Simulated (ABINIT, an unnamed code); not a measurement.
# Excitons of LaAlH6 (R-3m): kernels and approximations, part 2 of 2

Wanted: excitons and ε₂ of LaAlH6 (R-3m), with cost.

ABINIT 10.8.3.22 (patched build) and the unnamed code; PBEsol and many-body steps on it, plane waves. Known limits of the many-body steps: not at the basis limit; f levels unsure; no spin-orbit coupling; coarse k mesh; bindings not settled in the k mesh.

So far. Step 7 (Beyond Tamm-Dancoff): The lowest state lies at 3.470 eV, 0.567 eV under the direct gap. Step 9 (Dielectric constant by perturbation theory): The field response gives a mean ε∞ of 6.44, which the model screening below takes as its input.

**10. Model screening (continued)**

The ε₂ has structure finer than the step of the table below, so its rows give means over 0.5 eV, whole bins alone (the curve runs from 0 to 10 eV). Peaks (eV: height): BSE 4.10: 28.3, 5.90: 14.1, 8.30: 8.94; no electron-hole interaction 4.70: 22.3, 5.10: 22.1, 6.50: 12.7, 7.90: 7.62, 8.90: 10.3; Kohn-Sham, no shift 3.70: 22.2, 4.10: 22.1, 5.50: 12.7, 6.90: 7.61, 7.90: 10.3.

Mean over the three Cartesian directions of q; broadening 0.15 eV; transition window only. Limits: finite bands, cutoff and mesh; f levels unsure; no spin-orbit coupling; coarse k mesh; exciton not shown settled in the k mesh. ε₂ against photon energy; means over each step:

| photon energy (eV) | BSE | no electron-hole interaction | Kohn-Sham, no shift |
| --- | --- | --- | --- |
| 0.5 | 0.0479 | 0.0292 | 0.0576 |
| 1.0 | 0.105 | 0.0622 | 0.128 |
| 1.5 | 0.184 | 0.104 | 0.233 |
| 2.0 | 0.316 | 0.164 | 0.429 |
| 2.5 | 0.593 | 0.261 | 0.948 |
| 3.0 | 1.50 | 0.452 | 3.95 |
| 3.5 | 8.30 | 0.968 | 17.3 |
| 4.0 | 22.9 | 3.98 | 19.1 |
| 4.5 | 14.2 | 17.3 | 5.83 |
| 5.0 | 3.84 | 19.1 | 4.26 |
| 5.5 | 5.75 | 5.82 | 10.2 |
| 6.0 | 10.4 | 4.27 | 5.21 |
| 6.5 | 4.46 | 10.2 | 4.31 |
| 7.0 | 5.73 | 5.22 | 6.10 |
| 7.5 | 5.51 | 4.32 | 5.85 |
| 8.0 | 6.92 | 6.10 | 8.20 |
| 8.5 | 5.91 | 5.86 | 4.74 |
| 9.0 | 4.06 | 8.20 | 4.79 |
| 9.5 | 2.71 | 4.75 | 1.82 |

**11. Empty states on the mesh, 4×4×4 mesh, 30 bands**

This step: DFT, PBEsol, plane waves, norm-conserving pseudopotentials.

Input file run.abi:

```
acell 3*1.0 Angstrom
rprim 
  3.258000458606 1.881007441796 2.097130288200
  -3.258000458606 1.881007441796 2.097130288200
  -0.000000000000 -3.762014883593 2.097130288200
ntypat 3
znucl 57 13 1
natom 8
typat 1 2 3 3 3 3 3 3
xred 
  0.500000000000 0.500000000000 0.500000000000
  0.000000000000 0.000000000000 0.000000000000
  0.939950120000 0.291822870000 0.291822870000
  0.291822870000 0.939950120000 0.291822870000
  0.291822870000 0.291822870000 0.939950120000
  0.060049880000 0.708177130000 0.708177130000
  0.708177130000 0.060049880000 0.708177130000
  0.708177130000 0.708177130000 0.060049880000
pp_dirpath "pseudos"
pseudos "La.upf, Al.upf, H.upf"
ecut 50
ngkpt 4 4 4
nshiftk 1
shiftk 0.11 0.21 0.31
kptopt 3
chksymbreak 0
iscf -2
irdden 1
istwfk *1
nband 30
nbdbuf 4
tolwfr 1e-09
nstep 60
prtvol 0
indata_prefix "in"
outdata_prefix "out"
tmpdata_prefix "tmp"
```

Started as:

```sh
$ abinit run.abi > log
```

This step gave:

```yaml
gap: 2.485 eV
k_of_the_valence_top: -0.4725, 0.0525, 0.0775
k_of_the_conduction_bottom: 0.0275, 0.0525, 0.0775
least_direct_gap: 2.965 eV
k_points_computed: 64
lowest_point_of_the_top_converged_band_above_the_valence_top: 9.338 eV
```

On this mesh the gap is 2.485 eV.

**12. Denser, shifted k mesh (4×4×4)**

This step: Bethe-Salpeter equation on PBEsol with a scissors shift, plane waves, norm-conserving pseudopotentials.

Changes to run.abi since step 11:

```diff
@@ -26,10 +26,23 @@
 chksymbreak 0
-iscf -2
+istwfk *1
+occopt 1
+irdwfk 1
+optdriver 99
+bs_calctype 1
+mbpt_sciss 0.999 eV
+bs_loband 6
+nband 24
+bs_exchange_term 1
+bs_coulomb_term 21
+bs_coupling 0
+bs_algorithm 2
+bs_freq_mesh 0 10 0.1 eV
+zcut 0.15 eV
+ecuteps 3
+ecutwfn 25
+inclvkb 2
+mdf_epsinf 6.44
 irdden 1
-istwfk *1
-nband 30
-nbdbuf 4
-tolwfr 1e-09
-nstep 60
-prtvol 0
+bs_haydock_niter 300
+bs_haydock_tol -0.02 0
 indata_prefix "in"
```

Started as:

```sh
$ abinit run.abi > log
```

This step gave:

* direct gap of the transition levels: 3.963 eV
* transitions in the window: 4480
* Coulomb term of one mesh cell: 0.3732 eV

**13. The runs together**

| run | mesh | transitions | broadening (eV) | direct gap (eV) | lowest state (eV) | binding (eV) | mesh cell's term (eV) | tallest peak (eV) | height |
| --- | --- | --- | --- | --- | --- | --- | --- | --- | --- |
| excitons | 2×2×2 | 560 | 0.15 | 4.037 | 3.468 | 0.569 | 0.594 | 4.20 | 32.2 |
| triplet (no exchange term) | 2×2×2 | 400 | 0.15 | 4.037 | 3.435 | 0.603 | 0.594 | - | - |
| beyond Tamm-Dancoff | 2×2×2 | 400 | 0.15 | 4.037 | 3.470 | 0.567 | 0.594 | 4.20 | 30.4 |
| RPA with local fields (no direct term) | 2×2×2 | 560 | 0.15 | 4.037 | - | - | - | 5.20 | 17.5 |
| model screening | 2×2×2 | 560 | 0.15 | 4.037 | - | - | 0.746 | 4.10 | 28.3 |
| denser, shifted k mesh (4×4×4) | 4×4×4 | 4480 | 0.15 | 3.963 | - | - | 0.373 | 4.10 | 16.7 |

**14. Results**

```json
{
  "excitons": "lowest state 3.468 eV (not settled in the k mesh)",
  "triplet (no exchange term)": "lowest state 3.435 eV (not settled in the k mesh)",
  "beyond Tamm-Dancoff": "lowest state 3.470 eV (not settled in the k mesh)",
  "RPA with local fields (no direct term)": "tallest peak 5.2 eV",
  "model screening": "tallest peak 4.1 eV",
  "denser, shifted k mesh (4×4×4)": "tallest peak 4.1 eV"
}
```

What this shows: On the 2×2×2 mesh the lowest exciton lies at 3.468 eV, 0.569 eV below the direct gap; one cell of the mesh carries a screened Coulomb term of 0.59 eV by a cubic estimate, rough for this lattice, so this binding is not shown settled. That state is dark or weak; the first strong one lies at 3.571 eV. Bindings below are those of the lowest state. Triplet (no exchange term), against «excitons (2×2×2)»: the lowest state moves by −0.034 eV (keys changed: nband, bs_exchange_term and bs_freq_mesh). Triplets are dark. Beyond Tamm-Dancoff, against «excitons (2×2×2)»: the lowest state stays within 0.01 eV (keys changed: nband, bs_coupling and bs_freq_mesh). RPA with local fields (no direct term), against «excitons (2×2×2)»: the tallest peak goes from 4.20 eV to 5.20 eV (keys changed: bs_coulomb_term, bs_algorithm, bs_haydock_niter and bs_haydock_tol). Model screening, against «excitons (2×2×2)»: the tallest peak goes from 4.20 eV to 4.10 eV (keys changed: bs_coulomb_term, bs_algorithm, irdscr, mdf_epsinf, irdden, bs_haydock_niter and bs_haydock_tol). Denser, shifted k mesh (4×4×4), against «model screening (2×2×2)»: the tallest peak stays (keys changed: ngkpt, shiftk, kptopt and ecuteps). For «beyond Tamm-Dancoff» the program prints the energy to 0.01 eV alone, so further digits and smaller shifts mean nothing. A rigid shift treats all transitions alike. In the G0W0 table the openings from the upper filled bands to the empty bands at the same k run from +0.90 to +3.85 eV (median +2.22), where the shift is +1.00 eV, so peaks stand off by such differences. Lines within a few meV of each other can be one level split by numerical noise, or distinct levels. Screening is static and electronic alone, and only transitions inside the band window count. The 2×2×2 mesh is coarse for this cell, which bears on the long-range parts of exchange and screening. Empty 4f levels lie among the conduction bands. Their place in the start is unsure; it enters the screening, and the edge itself where they lie low. The many-body steps are scalar-relativistic: spin-orbit coupling is not in them.

[Paths, hosts, dates, memory and timing lines, banners, echoed tables and standing remarks are left out of the program output.]

[Logs are printed without paths, hosts, clocks, repeated set-up lines and the standing remarks that a program may print on its own settings, such as how far it seeks lower states.]

[Runs of the session that timed out or met a known fault of the program may be left out.]

[Hosts, paths, dates, database ids (printed as entryN), source tags and the programs' standing remarks are cut or masked in the printed files.]

[G0W0 gaps are taken among the corrected bands and points alone; a level outside them can change the order at an edge.]

[Where the unnamed code stands beside ABINIT at settings called matched, ABINIT's density can come from a denser mesh and the files from another edition; pairs whose starting gaps differed by over 0.03 eV were left out, so agreement reads better than it is.]
